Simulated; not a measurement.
# Ni_Mg (0) in a 72-atom cell of MgH2 (P4_2/mnm)

Wanted: the geometry of Ni_Mg at charge 0 in MgH2 (P4_2/mnm), and the states that it brings. We take a cell of 72 host atoms with 1 Mg taken out and 1 Ni put in.

Calculated with an electronic-structure code; plane-wave PAW DFT, PBEsol; relaxation and single points of a defect supercell.

Most raw output is cut from this account.

### 1. The structure

The cell holds 72 atoms: 23 Mg, 48 H and 1 Ni. Cell: a = 8.954 Å, b = 8.954 Å, c = 9.023 Å, α = 90.0°, β = 90.0°, γ = 90.0°. It derives from MgH2 (space group P4_2/mnm). Nearest the centre at fractional (0.500, 0.500, 0.667): Ni68 at 0.00 Å, H15 at 1.93 Å, H71 at 1.93 Å, H28 at 1.95 Å, H48 at 1.95 Å, H34 at 1.95 Å, H54 at 1.95 Å, Mg62 at 3.01 Å.

Known beforehand: the electronic dielectric constant, (4.16, 4.16, 4.21), and the static one, (11.89, 11.89, 8.50), from a response run on this crystal (DFPT, PBEsol) at that run's own cell.

The cell's shortest repeat is 9.0 Å.

The run is spin-polarised, with the moment locked to 2 μB.

### 2. Relaxation, PBEsol

Random displacements of about 0.05 Å break the site symmetry at the start, so that the relaxation can reach a distorted minimum if there is one. Forces are taken at one point at (¼, ¼, ¼). The moment is locked at 2 μB to get this spin state; other moments, where tried, are runs of their own.

q0_M2.relax/input.yaml

```yaml
crystal:
  lattice:
    - [8.95437031, 0.0, 0.0]
    - [0.0, 8.95437031, 0.0]
    - [0.0, 0.0, 9.0232221]
  atoms:
    - { symbol: Mg, position: [0.25, 0.25, 0.16666667] }
    - { symbol: Mg, position: [0.0, 0.0, 0.0] }
    - { symbol: H, position: [0.34777188, 0.34777188, 0.0] }
    - { symbol: H, position: [0.40222812, 0.09777188, 0.16666667] }
    - { symbol: H, position: [0.15222812, 0.15222812, 0.0] }
    - { symbol: H, position: [0.09777188, 0.40222812, 0.16666667] }
    - { symbol: Mg, position: [0.25, 0.25, 0.5] }
    - { symbol: Mg, position: [0.0, 0.0, 0.33333333] }
    - { symbol: H, position: [0.34777188, 0.34777188, 0.33333333] }
    - { symbol: H, position: [0.40222812, 0.09777188, 0.5] }
    - { symbol: H, position: [0.15222812, 0.15222812, 0.33333333] }
    - { symbol: H, position: [0.09777188, 0.40222812, 0.5] }
    - { symbol: Mg, position: [0.25, 0.25, 0.83333333] }
    - { symbol: Mg, position: [0.0, 0.0, 0.66666667] }
    - { symbol: H, position: [0.34777188, 0.34777188, 0.66666667] }
    - { symbol: H, position: [0.40222812, 0.09777188, 0.83333333] }
    - { symbol: H, position: [0.15222812, 0.15222812, 0.66666667] }
    - { symbol: H, position: [0.09777188, 0.40222812, 0.83333333] }
    - { symbol: Mg, position: [0.25, 0.75, 0.16666667] }
    - { symbol: Mg, position: [0.0, 0.5, 0.0] }
    - { symbol: H, position: [0.34777188, 0.84777188, 0.0] }
    - { symbol: H, position: [0.40222812, 0.59777188, 0.16666667] }
    - { symbol: H, position: [0.15222812, 0.65222812, 0.0] }
    - { symbol: H, position: [0.09777188, 0.90222812, 0.16666667] }
    - { symbol: Mg, position: [0.25, 0.75, 0.5] }
    - { symbol: Mg, position: [0.0, 0.5, 0.33333333] }
    - { symbol: H, position: [0.34777188, 0.84777188, 0.33333333] }
    - { symbol: H, position: [0.40222812, 0.59777188, 0.5] }
    - { symbol: H, position: [0.15222812, 0.65222812, 0.33333333] }
    - { symbol: H, position: [0.09777188, 0.90222812, 0.5] }
    - { symbol: Mg, position: [0.25, 0.75, 0.83333333] }
    - { symbol: Mg, position: [0.0, 0.5, 0.66666667] }
    - { symbol: H, position: [0.34777188, 0.84777188, 0.66666667] }
    - { symbol: H, position: [0.40222812, 0.59777188, 0.83333333] }
    - { symbol: H, position: [0.15222812, 0.65222812, 0.66666667] }
    - { symbol: H, position: [0.09777188, 0.90222812, 0.83333333] }
    - { symbol: Mg, position: [0.75, 0.25, 0.16666667] }
    - { symbol: Mg, position: [0.5, 0.0, 0.0] }
    - { symbol: H, position: [0.84777188, 0.34777188, 0.0] }
    - { symbol: H, position: [0.90222812, 0.09777188, 0.16666667] }
    - { symbol: H, position: [0.65222812, 0.15222812, 0.0] }
    - { symbol: H, position: [0.59777188, 0.40222812, 0.16666667] }
    - { symbol: Mg, position: [0.75, 0.25, 0.5] }
    - { symbol: Mg, position: [0.5, 0.0, 0.33333333] }
    - { symbol: H, position: [0.84777188, 0.34777188, 0.33333333] }
    - { symbol: H, position: [0.90222812, 0.09777188, 0.5] }
    - { symbol: H, position: [0.65222812, 0.15222812, 0.33333333] }
    - { symbol: H, position: [0.59777188, 0.40222812, 0.5] }
    - { symbol: Mg, position: [0.75, 0.25, 0.83333333] }
    - { symbol: Mg, position: [0.5, 0.0, 0.66666667] }
    - { symbol: H, position: [0.84777188, 0.34777188, 0.66666667] }
    - { symbol: H, position: [0.90222812, 0.09777188, 0.83333333] }
    - { symbol: H, position: [0.65222812, 0.15222812, 0.66666667] }
    - { symbol: H, position: [0.59777188, 0.40222812, 0.83333333] }
    - { symbol: Mg, position: [0.75, 0.75, 0.16666667] }
    - { symbol: Mg, position: [0.5, 0.5, 0.0] }
    - { symbol: H, position: [0.84777188, 0.84777188, 0.0] }
    - { symbol: H, position: [0.90222812, 0.59777188, 0.16666667] }
    - { symbol: H, position: [0.65222812, 0.65222812, 0.0] }
    - { symbol: H, position: [0.59777188, 0.90222812, 0.16666667] }
    - { symbol: Mg, position: [0.75, 0.75, 0.5] }
    - { symbol: Mg, position: [0.5, 0.5, 0.33333333] }
    - { symbol: H, position: [0.84777188, 0.84777188, 0.33333333] }
    - { symbol: H, position: [0.90222812, 0.59777188, 0.5] }
    - { symbol: H, position: [0.65222812, 0.65222812, 0.33333333] }
    - { symbol: H, position: [0.59777188, 0.90222812, 0.5] }
    - { symbol: Mg, position: [0.75, 0.75, 0.83333333] }
    - { symbol: Ni, position: [0.5, 0.5, 0.66666667], spin: 2.0 }
    - { symbol: H, position: [0.84777188, 0.84777188, 0.66666667] }
    - { symbol: H, position: [0.90222812, 0.59777188, 0.83333333] }
    - { symbol: H, position: [0.65222812, 0.65222812, 0.66666667] }
    - { symbol: H, position: [0.59777188, 0.90222812, 0.83333333] }
  host:
    repeats: [2, 2, 3]
    atoms:
      - { symbol: Mg, position: [0.5, 0.5, 0.5] }
      - { symbol: Mg, position: [0.0, 0.0, 0.0] }
      - { symbol: H, position: [0.69554375, 0.69554375, 0.0] }
      - { symbol: H, position: [0.80445625, 0.19554375, 0.5] }
      - { symbol: H, position: [0.30445625, 0.30445625, 0.0] }
      - { symbol: H, position: [0.19554375, 0.80445625, 0.5] }
basis:
  ecutwfc: 420
  xc_grid: 2
hamiltonian:
  xc: pbesol
kpoints:
  mp_grid: { grid: [1, 1, 1], shift: [0.25, 0.25, 0.25] }
magnetization:
  spin_polarized: true
  initial_magnetization: 2
  spin_locking: { lock_magnetization: hard }
scf:
  occupations: { method: fixed }
  max_iter: 80
output:
  forces: true
  charged_corrections:
    epsilon: [4.16, 4.16, 4.21]
    static_epsilon: [11.89, 11.89, 8.5]
    defect_position: [0.5, 0.5, 0.666667]
relax:
  f_tol: 0.02
  max_steps: 80
  random_displacement: { amplitude: 0.05, seed: 9596 }
checkpoint:
  write: "../q0_M2.relax.run"
  compress: false
  write_wavefunctions: true
  write_every: 100000
```

The run is started by

```sh
> dft run input.yaml --threads 4 --pin off --max-ram 7536MiB --backend cpu --events-out ev --progress --plain --runs-dir out
```

The job ended after 2.5 min (4 threads of Arm Neoverse N1, shared host; peak memory 1.9 GiB; 9.6 min of CPU time).

Relaxation path:

| step | energy less that of the first step (eV) | largest force component (eV/Å) |
| --- | --- | --- |
| 1 | 0.0000 | 0.8721 |
| 2 | -1.2870 | 0.4440 |
| 3 | -1.3112 | 0.5357 |
| 4 | -1.4914 | 0.2329 |
| 5 | -1.5241 | 0.0166 |
| 6 | -1.5241 | 0.0166 |

The atoms that moved most (Å, from the sites as typed, ahead of the random displacement, the mean shift of all atoms taken out):

| atom | dx | dy | dz | length |
| --- | --- | --- | --- | --- |
| H28 | 0.070 | -0.071 | 0.266 | 0.284 |
| H54 | -0.071 | 0.070 | -0.265 | 0.283 |
| H34 | 0.074 | -0.073 | -0.262 | 0.282 |
| H48 | -0.072 | 0.072 | 0.262 | 0.281 |
| H15 | 0.168 | 0.167 | 0.001 | 0.237 |
| H71 | -0.166 | -0.169 | 0.000 | 0.237 |
| H33 | -0.054 | 0.073 | 0.001 | 0.091 |
| H35 | -0.072 | 0.054 | -0.002 | 0.090 |

The largest force component ends at 0.0166 eV/Å, within the tolerance of 0.02 eV/Å. The energy fell by 1.52 eV, counted from the randomly displaced start.

Neighbours of Ni68 at the end:

| atom | distance (Å) |
| --- | --- |
| H54 | 1.682 |
| H48 | 1.682 |
| H34 | 1.683 |
| H28 | 1.683 |
| H71 | 1.691 |
| H15 | 1.691 |
| Mg56 | 2.927 |
| Mg62 | 2.928 |

### 3. Single point

Defect states can disperse in a cell of this size, so the energy is taken again at a 2×2×2 shifted mesh, on the relaxed structure. This run also reports how far each state near the gap is spread, and the spin density at the nuclei.

The sampling is now a 2×2×2 shifted mesh.

q0_M2.point/input.yaml

```yaml
crystal:
  checkpoint: "../q0_M2.relax.run"
  host: checkpoint
basis:
  ecutwfc: 420
  xc_grid: 2
hamiltonian:
  xc: pbesol
kpoints:
  mp_grid: { grid: [2, 2, 2], shift: [0.5, 0.5, 0.5] }
magnetization:
  spin_polarized: true
  initial_magnetization: 2
  spin_locking: { lock_magnetization: hard }
scf:
  occupations: { method: fermi_dirac, width: 0.01 }
  max_iter: 80
output:
  forces: true
  eigenvalues: true
  charged_corrections:
    epsilon: [4.16, 4.16, 4.21]
    static_epsilon: [11.89, 11.89, 8.5]
    defect_position: [0.5, 0.5, 0.666667]
  eigenstates: { localisation: true }
  populations: true
  efg: {}
  band_densities: [{ bands: [v1, v1] }, { bands: [c1, c1] }]
  write_density: true
  write_potential: true
  volumetric_format: npy
checkpoint:
  read: "../q0_M2.relax.run"
  write: "../q0_M2.point.run"
  compress: false
  write_wavefunctions: false
  write_every: 100000
```

It took 3 min on 4 threads; peak memory 3.3 GiB.

Under PBEsol at a 2×2×2 shifted mesh the largest force component on this structure is 0.02 eV/Å.

States next to the filling edge at the first k-point, on the run's own zero (eigenstates.tsv). The participation number counts the atoms that a state is spread over, of 72; bands count from 0.

| spin | band | energy (eV) | occupation | participation | largest share on | share |
| --- | --- | --- | --- | --- | --- | --- |
| down | 141 | 1.787 | 1.00 | 15.1 | H22 | 0.16 |
| down | 142 | 1.808 | 1.00 | 34.4 | H69 | 0.06 |
| down | 143 | 1.951 | 1.00 | 43.7 | H11 | 0.04 |
| down | 144 | 2.197 | 1.00 | 1.5 | Ni68 | 0.80 |
| down | 145 | 2.232 | 1.00 | 1.7 | Ni68 | 0.76 |
| down | 146 | 2.391 | 1.00 | 1.4 | Ni68 | 0.86 |
| down | 147 | 4.576 | 0.00 | 4.6 | Ni68 | 0.44 |
| down | 148 | 4.665 | 0.00 | 4.6 | Ni68 | 0.44 |
| down | 149 | 5.851 | 0.00 | 67.3 | Mg19 | 0.02 |
| down | 150 | 6.496 | 0.00 | 69.0 | Mg56 | 0.03 |
| down | 151 | 6.561 | 0.00 | 47.0 | Mg50 | 0.03 |
| up | 143 | 1.730 | 1.00 | 1.7 | Ni68 | 0.76 |
| up | 144 | 1.779 | 1.00 | 16.6 | H22 | 0.15 |
| up | 145 | 1.840 | 1.00 | 33.5 | Ni68 | 0.08 |
| up | 146 | 1.948 | 1.00 | 45.2 | H11 | 0.04 |
| up | 147 | 3.553 | 1.00 | 6.2 | Ni68 | 0.35 |
| up | 148 | 3.667 | 1.00 | 6.6 | Ni68 | 0.34 |
| up | 149 | 5.807 | 0.00 | 67.7 | Mg19 | 0.02 |
| up | 150 | 6.432 | 0.00 | 56.4 | Mg56 | 0.04 |
| up | 151 | 6.521 | 0.00 | 63.6 | H22 | 0.02 |
| up | 152 | 6.541 | 0.00 | 39.7 | Mg14 | 0.06 |
| up | 153 | 6.544 | 0.00 | 43.9 | Mg26 | 0.04 |

Under PBEsol at the first k-point of a 2×2×2 shifted mesh, the highest filled state is spin up, spread over 7 of 72 atoms, and the lowest empty one, 0.91 eV above it, is spin down, spread over 5 of 72 atoms.

Löwdin populations of the atoms near the centre, and their excess over far atoms of the same element, which can also hold differences between inequivalent host sites (the log counts sites from 0):

| atom | distance from the centre (Å) | electrons | excess |
| --- | --- | --- | --- |
| Ni68 | 0.01 | 17.335 | - |
| H28 | 1.68 | 1.518 | -0.155 |
| H34 | 1.68 | 1.518 | -0.155 |
| H48 | 1.68 | 1.519 | -0.155 |
| H54 | 1.69 | 1.518 | -0.155 |
| H15 | 1.69 | 1.522 | -0.152 |
| H71 | 1.69 | 1.522 | -0.152 |
| Mg62 | 2.92 | 8.568 | 0.004 |

The largest moments in the atoms' spheres: Ni68 1.01, H15 0.04, H71 0.04, H34 0.04, H28 0.04, H48 0.04 μB.

Isotropic hyperfine couplings from the contact spin densities (Fermi contact term with core polarisation, no dipolar part), the largest:

| atom | isotope | distance from the centre (Å) | contact spin density (e/Å³) | A (MHz) |
| --- | --- | --- | --- | --- |
| Ni68 | 61Ni | 0.01 | -1.82 | 54.0 |
| H15 | 1H | 1.69 | 0.123 | 40.8 |
| H71 | 1H | 1.69 | 0.123 | 40.7 |
| H34 | 1H | 1.68 | 0.114 | 37.9 |
| H28 | 1H | 1.68 | 0.114 | 37.9 |
| H54 | 1H | 1.69 | 0.114 | 37.8 |
| H48 | 1H | 1.68 | 0.114 | 37.7 |
| Mg43 | 25Mg | 3.47 | 0.363 | -7.4 |
| Mg31 | 25Mg | 3.47 | 0.362 | -7.3 |
| Mg49 | 25Mg | 3.48 | 0.361 | -7.3 |

Spin density in the ab plane at fractional z = 0.667, through the centre, with atoms of Mg and H and Ni within 0.45 Å of it.

Values in e/Å³, 13 rows by 16 columns, each cell a mean:
```
0.0 0.0 0.0 0.0 0.0 0.0 0.0 0.0 0.0 0.0 0.0 0.0 0.0 0.0 0.0 0.0
0.0 0.0 0.0 0.0 0.0 0.0 0.0 0.0 0.0 0.0 0.0 0.0 0.0 0.0 0.0 0.0
0.0 0.0 0.0 0.0 0.0 0.0 0.0 0.0 0.0 0.0 0.0 0.0 0.0 0.0 0.0 0.0
0.0 0.0 0.0 0.0 0.0 0.0 0.0 0.0 0.0 0.0 0.0 0.0 0.0 0.0 0.0 0.0
0.0 0.0 0.0 0.0 0.0 0.0 0.0 0.0 0.0 0.0 0.1 0.0 0.0 0.0 0.0 0.0
0.0 0.0 0.0 0.0 0.0 0.0 0.0 0.2 0.4 0.1 0.0 0.0 0.0 0.0 0.0 0.0
0.0 0.0 0.0 0.0 0.0 0.0 0.0 1.1 1.9 0.1 0.0 0.0 0.0 0.0 0.0 0.0
0.0 0.0 0.0 0.0 0.0 0.0 0.0 0.1 0.0 0.0 0.0 0.0 0.0 0.0 0.0 0.0
0.0 0.0 0.0 0.0 0.0 0.1 0.0 0.0 0.0 0.0 0.0 0.0 0.0 0.0 0.0 0.0
0.0 0.0 0.0 0.0 0.0 0.0 0.0 0.0 0.0 0.0 0.0 0.0 0.0 0.0 0.0 0.0
0.0 0.0 0.0 0.0 0.0 0.0 0.0 0.0 0.0 0.0 0.0 0.0 0.0 0.0 0.0 0.0
0.0 0.0 0.0 0.0 0.0 0.0 0.0 0.0 0.0 0.0 0.0 0.0 0.0 0.0 0.0 0.0
0.0 0.0 0.0 0.0 0.0 0.0 0.0 0.0 0.0 0.0 0.0 0.0 0.0 0.0 0.0 0.0
```
Columns run along a (9.0 Å), rows up along b (9.0 Å). Atoms in or near the plane, at fractional coordinates: Mg at (0.00, 0.00), H at (0.37, 0.37), H at (0.16, 0.16), Mg at (0.00, 0.50), H at (0.34, 0.86), H at (0.14, 0.66), Mg at (0.50, 0.00), H at (0.86, 0.34), H at (0.66, 0.14), Ni at (0.50, 0.50), H at (0.84, 0.84), H at (0.63, 0.63).

Valence density in the ab plane at fractional z = 0.667, through the centre, with atoms of Mg and H and Ni within 0.45 Å of it. It is the smooth field of the valence electrons, not physical close to the nuclei.

Values in e/Å³, 13 rows by 16 columns, each cell a mean:
```
 7  0  0  0  0  0  0  4  7  0  0  0  0  0  0  4
 0  0  0  0  0  1  1  0  0  0  0  0  0  1  0  0
 0  0  0  0  0  1  0  0  0  0  0  0  0  1  0  0
 0  0  0  0  0  0  0  0  0  0  0  0  0  0  0  0
 0  0  1  0  0  0  0  0  0  1  1  0  0  0  0  0
 3  0  0  0  0  0  0  4  6  1  0  0  0  0  0  2
15  1  0  0  0  0  1 15 26  2  0  0  0  0  0  8
 1  0  0  0  0  0  1  1  2  0  0  0  0  0  0  1
 0  0  0  0  0  1  1  0  0  0  0  0  0  1  1  0
 0  0  0  0  0  0  0  0  0  0  0  0  0  0  0  0
 0  0  1  1  0  0  0  0  0  0  1  0  0  0  0  0
 0  0  1  0  0  0  0  0  0  0  1  0  0  0  0  0
13  1  0  0  0  0  0  7 12  1  0  0  0  0  0  7
```
Columns run along a (9.0 Å), rows up along b (9.0 Å). Atoms in or near the plane, at fractional coordinates: Mg at (0.00, 0.00), H at (0.37, 0.37), H at (0.16, 0.16), Mg at (0.00, 0.50), H at (0.34, 0.86), H at (0.14, 0.66), Mg at (0.50, 0.00), H at (0.86, 0.34), H at (0.66, 0.14), Ni at (0.50, 0.50), H at (0.84, 0.84), H at (0.63, 0.63).

Electrostatic potential energy in the ab plane at fractional z = 0.667, through the centre, with atoms of Mg and H and Ni within 0.45 Å of it. With pseudopotentials it is smooth inside the atoms' cores, unlike the true potential.

Ten even steps from '0' (-54 eV) to '9' (8 eV), each cell a mean:
```
0278999999730058999999850
5689999999875578999999886
8899999856988899999986898
9999999835999999999952799
9999999988999999999986899
9999999999999999999999999
9999899999999999999999999
9984599999999998799999999
9984599999999993289999999
7888999999986787799999987
1479999999731158999999863
0168999999610028999999850
0279999999710038999999851
5689999998853479999999875
8899999973788899999997888
9999999973799999999972599
9999999999999999999987899
9999999999999999999999999
9999899999999999999999999
9996389999999998579999999
9996489999999998359999999
7889999999887788889999987
1479999999852268999999863
0168999999710048999999840
```
Columns run along a (9.0 Å; values clipped at the 3rd and 97th percentile), rows up along b (9.0 Å). Atoms in or near the plane, at fractional coordinates: Mg at (0.00, 0.00), H at (0.37, 0.37), H at (0.16, 0.16), Mg at (0.00, 0.50), H at (0.34, 0.86), H at (0.14, 0.66), Mg at (0.50, 0.00), H at (0.86, 0.34), H at (0.66, 0.14), Ni at (0.50, 0.50), H at (0.84, 0.84), H at (0.63, 0.63).

### 4. One more run at this charge

The first relaxation is repeated from another random start, with a change in its input.

q0_M2.try0/input.yaml

```yaml
crystal:
  lattice:
    - [8.95437031, 0.0, 0.0]
    - [0.0, 8.95437031, 0.0]
    - [0.0, 0.0, 9.0232221]
  atoms:
    - { symbol: Mg, position: [0.25, 0.25, 0.16666667] }
    - { symbol: Mg, position: [0.0, 0.0, 0.0] }
[... 12 atom lines left out ...]
    - { symbol: H, position: [0.34777188, 0.34777188, 0.66666667] }
[... 12 atom lines left out ...]
    - { symbol: H, position: [0.40222812, 0.59777188, 0.5] }
[... 4 atom lines left out ...]
    - { symbol: H, position: [0.34777188, 0.84777188, 0.66666667] }
    - { symbol: H, position: [0.40222812, 0.59777188, 0.83333333] }
    - { symbol: H, position: [0.15222812, 0.65222812, 0.66666667] }
[... 12 atom lines left out ...]
    - { symbol: H, position: [0.59777188, 0.40222812, 0.5] }
[... 2 atom lines left out ...]
    - { symbol: H, position: [0.84777188, 0.34777188, 0.66666667] }
[... 2 atom lines left out ...]
    - { symbol: H, position: [0.59777188, 0.40222812, 0.83333333] }
[... 1 atom line left out ...]
    - { symbol: Mg, position: [0.5, 0.5, 0.0] }
[... 5 atom lines left out ...]
    - { symbol: Mg, position: [0.5, 0.5, 0.33333333] }
[... 5 atom lines left out ...]
    - { symbol: Ni, position: [0.5, 0.5, 0.66666667], spin: 4.0 }
[... 2 atom lines left out ...]
    - { symbol: H, position: [0.65222812, 0.65222812, 0.66666667] }
    - { symbol: H, position: [0.59777188, 0.90222812, 0.83333333] }
  host:
    repeats: [2, 2, 3]
    atoms:
      - { symbol: Mg, position: [0.5, 0.5, 0.5] }
      - { symbol: Mg, position: [0.0, 0.0, 0.0] }
      - { symbol: H, position: [0.69554375, 0.69554375, 0.0] }
      - { symbol: H, position: [0.80445625, 0.19554375, 0.5] }
      - { symbol: H, position: [0.30445625, 0.30445625, 0.0] }
      - { symbol: H, position: [0.19554375, 0.80445625, 0.5] }
basis:
  ecutwfc: 420
  xc_grid: 2
hamiltonian:
  xc: pbesol
kpoints:
  mp_grid: { grid: [1, 1, 1], shift: [0.25, 0.25, 0.25] }
magnetization:
  spin_polarized: true
  initial_magnetization: 4
  spin_locking: { lock_magnetization: hard }
scf:
  occupations: { method: fixed }
  max_iter: 80
output:
  forces: true
  charged_corrections:
    epsilon: [4.16, 4.16, 4.21]
    static_epsilon: [11.89, 11.89, 8.5]
    defect_position: [0.5, 0.5, 0.666667]
relax:
  f_tol: 0.02
  max_steps: 40
  random_displacement: { amplitude: 0.05, seed: 9694 }
```

Run time: 3.4 min. Hardware: 4 threads; peak memory 1.8 GiB; 13 min of CPU time.

The change under test: higher spin. Keys that steer the run, such as step limits, occupations and the start, can differ too, as the input shows.

The steps of the relaxation:

| step | energy less that of the first step (eV) | largest force component (eV/Å) |
| --- | --- | --- |
| 1 | 0.0000 | 1.0068 |
| 2 | -1.1240 | 0.4893 |
| 3 | -1.3154 | 0.1351 |
| 4 | -1.3324 | 0.0353 |
| 5 | -1.3347 | 0.0091 |

The atoms that moved most (Å, from the sites as typed, ahead of the random displacement, the mean shift of all atoms taken out):

| atom | dx | dy | dz | length |
| --- | --- | --- | --- | --- |
| H34 | 0.046 | -0.110 | -0.256 | 0.282 |
| H48 | -0.043 | 0.111 | 0.254 | 0.281 |
| H28 | 0.051 | -0.103 | 0.255 | 0.279 |
| H54 | -0.050 | 0.104 | -0.254 | 0.279 |
| H71 | -0.167 | -0.168 | 0.007 | 0.237 |
| H15 | 0.170 | 0.166 | -0.007 | 0.237 |
| H47 | -0.057 | 0.065 | 0.032 | 0.093 |
| H21 | 0.056 | -0.065 | -0.033 | 0.092 |

With the change (higher spin) the relaxation ends 3.717 eV above the first.

From the caveats of place-levels on the PBEsol run of this state at a 2×2×2 shifted mesh, each cut to its opening words:

- charge 0 (2 μB): its displacements don't fall off away from the defect: farther atoms stand 0.013 Å off the host's places
- charge 0 (2 μB): flagged: stability check not made

The relaxation ends 19 meV an atom lower than the displaced start, with a largest force component of 0.0091 eV/Å.

### 5. Results

```yaml
charge: 0
total_moment: 2.00 μB, locked in the input
energy_gained_in_the_first_finished_relaxation_of_this_state_as_set_up: 1.52 eV, from the randomly displaced start
largest_displacement_from_the_ideal_sites: 0.28 Å
neighbours_of_ni68: H 1.68, H 1.68, H 1.68, H 1.68, H 1.69, H 1.69 Å
move_of_ni68_off_its_site: 0.00 Å
highest_filled_state_at_the_first_k_point: spin up, spread over 7 of 72 atoms
lowest_empty_state_at_the_first_k_point: 0.91 eV above it, spin down, spread over 5 of 72 atoms
largest_moment_in_an_atom_s_sphere: 1.01 μB on Ni68
largest_contact_hyperfine_coupling: 54 MHz (61Ni, Ni68)
```

**Reading.** At charge 0 the cell relaxes by 1.52 eV from its start (a figure that depends in part on that start) in its first finished relaxation; after the last one (PBEsol) atoms stand up to 0.28 Å from the ideal sites; at the first k-point the highest filled state is spread over 7 of 72 atoms and the lowest empty one lies 0.91 eV above it. place-levels (PBEsol) holds charge 0 at 2 μB (lowest) and 0 μB (0.35 eV over the lowest), and puts (+1/0) at 1.72 eV and (0/−1) at 2.78 eV above the valence top, with a gap of 3.47 eV. The energy fell by 1.524 eV from the randomly displaced start; against the sites as typed, H28 ends farthest off, by 0.28 Å, once the mean shift is taken out. With the change (higher spin) the relaxation ends 3.717 eV above the first. Limits: the images are only 9.0 Å apart; PBEsol makes the gap too small and tends to spread out bound carriers.

[Logs are printed without paths, hosts, clocks, repeated set-up lines and the standing remarks that a program may print on its own settings, such as how far it seeks lower states.]

[Hosts, paths, dates, database ids (printed as entryN), source tags and the programs' standing remarks are cut or masked in the printed files.]

[A defect's name tells the site on which it was built; relaxed atoms can leave that site.]

[For some hosts the program warned that the k-mesh of the response run may be too coarse for force constants and the static dielectric constant; such warnings are not shown here.]
